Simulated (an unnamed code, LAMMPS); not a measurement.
## Hybrid functionals on glassy 63GeO2-37Al2O3 (mol %) (112 atoms)

Aim: see how levels and forces of glassy 63GeO2-37Al2O3 (mol %) (112 atoms) change from semilocal to hybrid functionals, and at what cost.

Calculated with the unnamed code; Kohn-Sham DFT, PBE, PAW (set soft_2), plane waves.

**1. The starting structure**

The cell holds 112 atoms: 19 Ge, 22 Al and 71 O. Its edges and angles: a = 11.360 Å, b = 11.360 Å, c = 11.360 Å, α = 90.0°, β = 90.0°, γ = 90.0°. 112 atoms (19 Ge, 22 Al, 71 O) placed at random at 3.4 g/cm³, melted at 4000 K for 10 ps at fixed volume with the Morse and Coulomb pair potential with partial charges (Pedone, Malavasi, Menziani, Cormack and Segre, J. Phys. Chem. B 110, 11780 (2006)). Quenched from 4000 K to 300 K at 20 K/ps and fixed volume, held 10 ps at zero pressure.

Before any run, some limits are plain. The quench rate of 20 K/ps is many orders above laboratory rates, so the cell is likely richer in defects and strain than a real sample. The starting topology of bonds comes from the classical model, and needn't be the one that DFT or experiment would give. Sampling is at Γ alone, for a cell whose shortest periodic width is 11 Å.

**2. How the cell was made**

A classical potential makes the cell.

This step: classical MD, Morse and Coulomb pair potential with partial charges (Pedone, Malavasi, Menziani, Cormack and Segre, J. Phys. Chem. B 110, 11780 (2006)) (LAMMPS 22 Jul 2025 - Update 4).

The input, in.lmp:

```
# melt-quench of Ge19Al22O71
units metal
atom_style charge
boundary p p p
region box block 0 11.4989 0 11.4989 0 11.4989
create_box 3 box
mass 1 72.6300   # Ge
mass 2 26.9815   # Al
mass 3 15.9990   # O
create_atoms 1 random 19 540251 NULL overlap 1.5 maxtry 2000
create_atoms 2 random 22 540258 NULL overlap 1.5 maxtry 2000
create_atoms 3 random 71 540265 NULL overlap 1.5 maxtry 2000
pair_style hybrid/overlay pedone 5.5 coul/long 8.0
pair_coeff * * coul/long
pair_coeff 1 3 pedone 0.158118 2.294230 2.261313 5   # Ge-O
pair_coeff 2 3 pedone 0.361581 1.900442 2.164818 0.9   # Al-O
pair_coeff 3 3 pedone 0.042395 1.379316 3.618701 22   # O-O
set type 1 charge 2.4
set type 2 charge 1.8
set type 3 charge -1.2
kspace_style pppm 1.0e-4
neigh_modify delay 0 every 1 check yes
thermo_style custom step time temp pe press density
thermo_modify norm yes
timestep 0.002
thermo 100
min_style cg
minimize 1e-4 1e-4 200 2000
reset_timestep 0
velocity all create 4000 540252 mom yes dist gaussian
fix lim all nve/limit 0.05
fix lan all langevin 4000 4000 0.2 540253 zero yes
thermo 500
run 1000 post no
# [... 7 lines left out ...]
fix md all nvt temp 4000 300 0.2
run 92500 post no
unfix md
thermo 1666
fix md all npt temp 300 300 0.2 iso 0 0 2
run 5000 post no
unfix md
write_dump all custom glass.dump id type xs ys zs modify sort id
```

On the command line:

```bash
lmp -in in.lmp -log none -nocite
```

Numbers of over 12 decimals in the logs are rounded to 6 here.

Log:

```text
LAMMPS (22 Jul 2025 - Update 4)
Created orthogonal box = (0 0 0) to (11.4989 11.4989 11.4989)
Created 19 atoms
Created 22 atoms
Created 71 atoms
PPPM initialization ...
  G vector (1/distance) = 0.37739393
  grid = 12 12 12
  estimated relative force accuracy = 7.5159969e-05
   Step          Time           Temp          PotEng         Press         Density
         0   0              0             -3.7101493      491972.9       3.3960151
        63   0.126          0             -14.815536     -23584.502      3.3960151
Minimization stats:
  Stopping criterion = energy tolerance
  Energy initial, next-to-last, final =
     -3.71014930198635  -14.8144069780154  -14.8155364955468
  Force two-norm initial, final = 294.19212 3.0483511
  Iterations, force evaluations = 63 68
   Step          Time           Temp          PotEng         Press         Density
[... 7 lines left out ...]
      2499   4.998          4091.0385     -14.393792     -13922.263      3.3960151
      3332   6.664          4632.866      -14.316552     -30624.803      3.3960151
      4165   8.33           3952.9858     -14.257836      10.508806      3.3960151
      4998   9.996          4035.741      -14.350879     -3136.1937      3.3960151
      5831   11.662         3313.3862     -14.309945      54001.68       3.3960151
[... 1 line left out ...]
   Step          Time           Temp          PotEng         Press         Density
[... 12 lines left out ...]
   Step          Time           Temp          PotEng         Press         Density
[... 1 line left out ...]
     99960   199.92         315.11362     -15.004296     -7692.4315      3.5123398
    101626   203.252        340.11968     -15.002044      3538.6665      3.5738868
    103292   206.584        298.68013     -14.998615     -3067.5592      3.5217619
    103500   207            347.71542     -15.002408      4432.0179      3.5220395
```

**3. Plane-wave single point**

This run is the reference for what follows, at a cutoff of 420 eV.

The input, input.yaml:

```yaml
crystal:
  lattice:
    - [11.36008, 0.0, 0.0]
    - [0.0, 11.36008, 0.0]
    - [0.0, 0.0, 11.36008]
  atoms:
    - { symbol: Ge, position: [0.0668, 0.18658, 0.19061] }
    - { symbol: Ge, position: [0.09323, 0.7839, 0.04054] }
    - { symbol: Ge, position: [0.64836, 0.14327, 0.68842] }
    - { symbol: Ge, position: [0.50941, 0.54449, 0.09491] }
    - { symbol: Ge, position: [0.22884, 0.52687, 0.01369] }
    - { symbol: Ge, position: [0.12633, 0.46889, 0.3038] }
    - { symbol: Ge, position: [0.50979, 0.64179, 0.4777] }
    - { symbol: Ge, position: [0.65829, 0.70799, 0.23302] }
    - { symbol: Ge, position: [0.3449, 0.18028, 0.84277] }
    - { symbol: Ge, position: [0.69174, 0.92903, 0.48359] }
    - { symbol: Ge, position: [0.45515, 0.73535, 0.7582] }
    - { symbol: Ge, position: [0.94556, 0.9739, 0.37126] }
    - { symbol: Ge, position: [0.61554, 0.24086, 0.23647] }
    - { symbol: Ge, position: [0.16506, 0.80132, 0.69629] }
    - { symbol: Ge, position: [0.43001, 0.41118, 0.35288] }
    - { symbol: Ge, position: [0.61876, 0.93969, 0.89758] }
    - { symbol: Ge, position: [0.86128, 0.12855, 0.98447] }
    - { symbol: Ge, position: [0.2649, 0.98314, 0.18529] }
    - { symbol: Ge, position: [0.93508, 0.48376, 0.5164] }
    - { symbol: Al, position: [0.74006, 0.38925, 0.99513] }
    - { symbol: Al, position: [0.47636, 0.08721, 0.05955] }
    - { symbol: Al, position: [0.08148, 0.29022, 0.76003] }
    - { symbol: Al, position: [0.09265, 0.06414, 0.61752] }
    - { symbol: Al, position: [0.84172, 0.35635, 0.75739] }
    - { symbol: Al, position: [0.36624, 0.14576, 0.56681] }
    - { symbol: Al, position: [0.49694, 0.02132, 0.33542] }
    - { symbol: Al, position: [0.88016, 0.58985, 0.08867] }
    - { symbol: Al, position: [0.81386, 0.74001, 0.85258] }
    - { symbol: Al, position: [0.20204, 0.94102, 0.46498] }
    - { symbol: Al, position: [0.00592, 0.69361, 0.29352] }
    - { symbol: Al, position: [0.84762, 0.72358, 0.62197] }
    - { symbol: Al, position: [0.65735, 0.54145, 0.7841] }
    - { symbol: Al, position: [0.20928, 0.41117, 0.54182] }
    - { symbol: Al, position: [0.43007, 0.45806, 0.85494] }
    - { symbol: Al, position: [0.97093, 0.9385, 0.81713] }
    - { symbol: Al, position: [0.00258, 0.35789, 0.99786] }
    - { symbol: Al, position: [0.2354, 0.67946, 0.45836] }
    - { symbol: Al, position: [0.19085, 0.55546, 0.71754] }
    - { symbol: Al, position: [0.82404, 0.44752, 0.27085] }
    - { symbol: Al, position: [0.70977, 0.98561, 0.16679] }
    - { symbol: Al, position: [0.4842, 0.37565, 0.6113] }
    - { symbol: O, position: [0.89925, 0.82394, 0.73646] }
    - { symbol: O, position: [0.57088, 0.90881, 0.39454] }
    - { symbol: O, position: [0.75073, 0.80433, 0.53956] }
    - { symbol: O, position: [0.91583, 0.05629, 0.86167] }
    - { symbol: O, position: [0.60205, 0.98839, 0.04165] }
    - { symbol: O, position: [0.93218, 0.63575, 0.53259] }
    - { symbol: O, position: [0.97348, 0.52171, 0.26899] }
    - { symbol: O, position: [0.10272, 0.6686, 0.7297] }
    - { symbol: O, position: [0.50431, 0.68746, 0.61667] }
    - { symbol: O, position: [0.84321, 0.64444, 0.96126] }
    - { symbol: O, position: [0.55985, 0.68225, 0.12656] }
    - { symbol: O, position: [0.33254, 0.3111, 0.57025] }
    - { symbol: O, position: [0.24401, 0.57292, 0.57214] }
    - { symbol: O, position: [0.61978, 0.46374, 0.03669] }
    - { symbol: O, position: [0.6287, 0.06875, 0.82396] }
    - { symbol: O, position: [0.98883, 0.08683, 0.2805] }
    - { symbol: O, position: [0.88744, 0.4358, 0.06379] }
    - { symbol: O, position: [0.30697, 0.52514, 0.80735] }
    - { symbol: O, position: [0.9613, 0.32777, 0.84952] }
    - { symbol: O, position: [0.13608, 0.65154, 0.36056] }
    - { symbol: O, position: [0.30706, 0.77491, 0.74469] }
    - { symbol: O, position: [0.76614, 0.24098, 0.9845] }
    - { symbol: O, position: [0.37183, 0.08882, 0.96028] }
    - { symbol: O, position: [0.38524, 0.11322, 0.71392] }
    - { symbol: O, position: [0.38163, 0.6928, 0.41965] }
    - { symbol: O, position: [0.48337, 0.47727, 0.4851] }
    - { symbol: O, position: [0.73395, 0.33268, 0.22722] }
    - { symbol: O, position: [0.04005, 0.99679, 0.4886] }
    - { symbol: O, position: [0.80607, 0.99733, 0.41396] }
    - { symbol: O, position: [0.98647, 0.20824, 0.05896] }
    - { symbol: O, position: [0.83082, 0.44394, 0.41547] }
    - { symbol: O, position: [0.76929, 0.59849, 0.20165] }
    - { symbol: O, position: [0.4306, 0.09128, 0.4408] }
    - { symbol: O, position: [0.13758, 0.41834, 0.69009] }
    - { symbol: O, position: [0.71032, 0.84632, 0.22126] }
    - { symbol: O, position: [0.41778, 0.30923, 0.85561] }
    - { symbol: O, position: [0.76898, 0.22948, 0.71124] }
    [... 28 atom lines left out ...]
    - { symbol: O, position: [0.20316, 0.22229, 0.83057] }
    - { symbol: O, position: [0.61337, 0.66179, 0.37205] }
    - { symbol: O, position: [0.52879, 0.63111, 0.84581] }
    - { symbol: O, position: [0.82701, 0.041, 0.10062] }
    - { symbol: O, position: [0.10214, 0.94738, 0.72173] }
    - { symbol: O, position: [0.97036, 0.83323, 0.32789] }
kpoints:
  mp_grid: { grid: [1, 1, 1] }
hamiltonian:
  xc: pbe
scf:
  occupations: { method: fixed }
output:
  forces: true
  stress: true
  populations: true
  dos:
    method: { smearing: { sigma: 0.08 } }
    de: 0.1
    projected: { site_lists: { Al: [Al], Ge: [Ge], O: [O] } }
  eigenvalues: true
  write_density: true
  write_potential: true
  volumetric_format: npy
```

On the command line:

```bash
dft run input.yaml --threads 4 --pin off --max-ram 8192MiB --backend cpu --events-out ev --progress --plain --runs-dir out
```

Log:

```text
Engine: dft, aarch64-unknown-linux-gnu
Pseudopotentials: kind: paw
Pseudopotential: Ge, paw, valence charge 14, recommended cutoff 420 eV (normal), Ge.paw
Pseudopotential: Al, paw, valence charge 3, recommended cutoff 420 eV (normal), Al.paw
Pseudopotential: O, paw, valence charge 6, recommended cutoff 420 eV (normal), O.paw
Functional definition: PBE
  parameter kappa = 0.804
  parameter beta = 0.066725
  exchange = pbe_x(kappa = kappa, mu = beta*pi^2/3)
  correlation = pbe_c(beta = beta)
Crystal: 112 atoms, lattice volume = 1466.034 Å³
Basis set: ecut = 420 eV, 28545 PW (Γ), exchange–correlation on 160×160×160 points (8 copies of the dense FFT grid, shifted against one another)
Bands: 491, of which v1, the nominal top of the filled ones, is band 379 counted from 1 (378 counted from 0)
Symmetry: 1 space group operations
Space group: P1 (ITA 1), of the structure as read, at distance tolerance 1.1e-4 Å
k-points: 1
Non-local potential: Ge, projectors of the file, l = 0: 2, l = 1: 2, l = 2: 3, l = 3: 1
Non-local potential: Al, projectors of the file, l = 0: 2, l = 1: 2, l = 2: 1
Non-local potential: O, projectors of the file, l = 0: 2, l = 1: 2, l = 2: 1
PAW form: soft (Blöchl's): semilocal exchange-correlation on the pseudo side does not see the compensation charge
PAW one-centre angular grid: Ge, 590 points (default); XC on 64 Gauss nodes
PAW one-centre angular grid: Al, 110 points (default); XC on 64 Gauss nodes
PAW one-centre angular grid: O, 110 points (default); XC on 64 Gauss nodes
Initial density: superposition of atomic densities (neutral atoms: chi_scale 0, normalization atom), corrected by the library's trained network
Initial wavefunctions: pseudopotential atomic-orbital guess
Functional: x = pbe(κ = 0.804, μ = 0.219515), c = pbe(β = 0.066725)
SCF iter   1: F=—  HF=-133768.791726 eV  |F-HF|=—  |Δ(HF+E_count)|=         —  Δρ=2.67e-3  dr2=1.54e-1  ethr=1.77e-3  ⟨swp⟩=5.0  Hψ=1666  notcnv=0  defer=110
preconditioner: auto → Resta (q_TF=auto, 2.444 Å⁻¹)  ε∞=2.9  [insulator: Δε(μ)=1.894 eV  Ē_g=19.399 eV  n_scr=364 (ndim 8)  ℏωp=26.7 eV  f_vac=0.157  ε∞_Penn≈2.9]
SCF iter   2: F=—  HF=-133768.785036 eV  |F-HF|=—  |Δ(HF+E_count)|=   6.69e-3  Δρ=1.45e-3  dr2=3.62e-2  ethr=2.03e-5  ⟨swp⟩=2.0  Hψ=851  notcnv=0  defer=110
SCF iter   3: F=—  HF=-133768.784159 eV  |F-HF|=—  |Δ(HF+E_count)|=   8.77e-4  Δρ=6.60e-4  dr2=9.34e-3  ethr=4.78e-6  ⟨swp⟩=3.0  Hψ=605  notcnv=0  defer=110
SCF iter   4: F=—  HF=-133768.782958 eV  |F-HF|=—  |Δ(HF+E_count)|=   1.20e-3  Δρ=2.00e-4  dr2=6.62e-4  ethr=1.23e-6  ⟨swp⟩=2.0  Hψ=603  notcnv=0  defer=110
SCF iter   5: F=—  HF=-133768.783062 eV  |F-HF|=—  |Δ(HF+E_count)|=   1.04e-4  Δρ=1.33e-4  dr2=2.09e-4  ethr=8.74e-8  ⟨swp⟩=2.0  Hψ=759  notcnv=0  defer=110
SCF iter   6: F=—  HF=-133768.783025 eV  |F-HF|=—  |Δ(HF+E_count)|=   3.67e-5  Δρ=3.10e-5  dr2=1.35e-5  ethr=2.75e-8  ⟨swp⟩=2.0  Hψ=755  notcnv=0  defer=108
SCF iter   7: F=—  HF=-133768.780627 eV  |F-HF|=—  |Δ(HF+E_count)|=   2.40e-3  Δρ=1.43e-5  dr2=2.60e-6  ethr=1.77e-9  ⟨swp⟩=2.0  Hψ=862  notcnv=0  defer=107
SCF iter   8: F=—  HF=-133768.780629 eV  |F-HF|=—  |Δ(HF+E_count)|=   1.26e-6  Δρ=6.11e-6  dr2=4.83e-7  ethr=3.43e-10  ⟨swp⟩=2.0  Hψ=759  notcnv=0  defer=107
SCF iter   9: F=-133768.780629 eV  HF=-133768.780629 eV  |F-HF|=1.13e-8  |Δ(HF+E_count)|=   2.84e-7  Δρ=2.06e-6  dr2=5.74e-8  ethr=1.32e-11  ⟨swp⟩=21.0  Hψ=4123  notcnv=0
SCF 1 converged in 9 iterations: F = -133768.780629 eV  dr2 = 5.74e-8
  greatest PAW one-centre occupation: 0.999 electrons in one spin orbital (limit 2), on the Ge atom at site 5 (counted from 0), in its partial waves of l = 2
SCF converged after 9 iterations
Free energy (F): -133768.780629 eV
Harris-Foulkes:  -133768.780629 eV  (|F-HF|=1.13e-8)
Internal energy: -133768.780629 eV  (E = F + TS)
E sigma→0 (E₀):  -133768.780629 eV
Fermi energy:    4.889756 eV
--- Per-component energies (eV) ---
  E_band       = -5328.914927
  E_kinetic    = 15302.556432
  E_local      = -94055.907474  (includes V_loc(G=0)·N_el)
  E_nonlocal   = 11758.982382
  E_hartree    = 39539.031377
  E_xc         = -7560.271381
  E_vxc        = -8569.498672  (∫ρ·V_xc dr)
  E_paw        = -60076.695084  (= ΣΔE_a)
  E_vpaw       = -8843.285887  (= ΣTr[D̂ρ^β])
  E_aug_tail   = 0.186627  (compensation charges beyond the density's cutoff)
  E_ewald      = -38676.663508
  E_smearing   = -0.000000  (= −TS)
  E_closure    = -0.000000  (closes the sum)
  Σ components = -133768.780629   (vs F -133768.780629, Δ=0.00e0)
--- Forces (eV/Å), atoms counted from 1 ---
  atom   1  Ge    -1.91899725    -1.93744193     1.72981150
  atom   2  Ge    -1.17999946    -1.27971547    -1.08260751
  atom   3  Ge     0.31713706    -0.49086338    -0.36812581
  atom   4  Ge    -0.70795751    -0.90266580     1.38650735
  atom   5  Ge    -1.78521823     1.39606425     2.07272238
  atom   6  Ge     0.34198808    -0.20374643    -2.24389822
  atom   7  Ge    -1.61748391     0.08471745    -1.35698422
  atom   8  Ge     1.43318963     0.14942378     2.00703224
  atom   9  Ge    -0.55804054    -0.37468283    -0.91874477
  atom  10  Ge    -0.35382137    -1.21316888     0.07688669
  atom  11  Ge     0.72381902     0.97975101     0.39880660
  atom  12  Ge     0.56673729     0.20885747    -0.35004290
  atom  13  Ge     0.06378169    -0.02676340    -3.28005142
  atom  14  Ge     0.04380052     0.50420583     0.55246870
[...]
atom 111  O     -0.04042797    -0.92830893     0.67434097
  atom 112  O     -0.06461993    -0.60461259    -0.12479839
  max |Σ_I F_I| component: 2.65e-4 eV/Å
--- Stress (GPa, compression-positive) ---
        9.859131      -0.935507       0.772037
       -0.935513       9.566480       0.708103
        0.772047       0.708100      11.277479
  P = ⅓ Tr σ = 10.2344 GPa (102.344 kbar)
--- Band table (eV) ---
  k-point 0: bands = ["-20.8401", "-20.8073", "-20.7798", "-20.7630", [... 475 levels ...], "14.5863", "14.6337", "14.6602", "14.6695", "14.7055", "14.7150", "14.8262", "14.8709", "14.8967", "14.9205", "14.9703", "14.9868"]
--- Löwdin populations: 112 sites ---
  site symbol       q [e]
     0     Ge     12.3506
     1     Ge     12.3385
     2     Ge     12.3612
[...]
111      O      6.8150
  spilling = 0.006207 (of n_electrons = 758.000000)
```

The job ended after 34 s (4 threads of Arm Neoverse V2, shared host; peak memory 2.2 GiB; 2.2 min of CPU time).

The column dr2 measures how far the density is from self-consistency, as an energy; F and HF (Harris–Foulkes) agree once it is small.

Read from the output:

- free energy: -133768.7806 eV
- free energy per atom: -1194.3641 eV/atom
- SCF cycles: 9
- pressure: 10.23 GPa
- r.m.s. force component: 1.212 eV/Å
- longest force: 5.824 eV/Å
- Fermi energy: 4.89 eV
- gap (highest filled to lowest empty level): 1.624 eV
- spilling of the projection: 0.006207

The r.m.s. force component of 1.2 eV/Å and the pressure of 10 GPa set the scale for the differences below.

[end of part 1 of 3]

[Logs are printed without paths, hosts, clocks, repeated set-up lines and the standing remarks that a program may print on its own settings, such as how far it seeks lower states.]

[Hosts, paths, dates, database ids (printed as entryN), source tags and the programs' standing remarks are cut or masked in the printed files.]
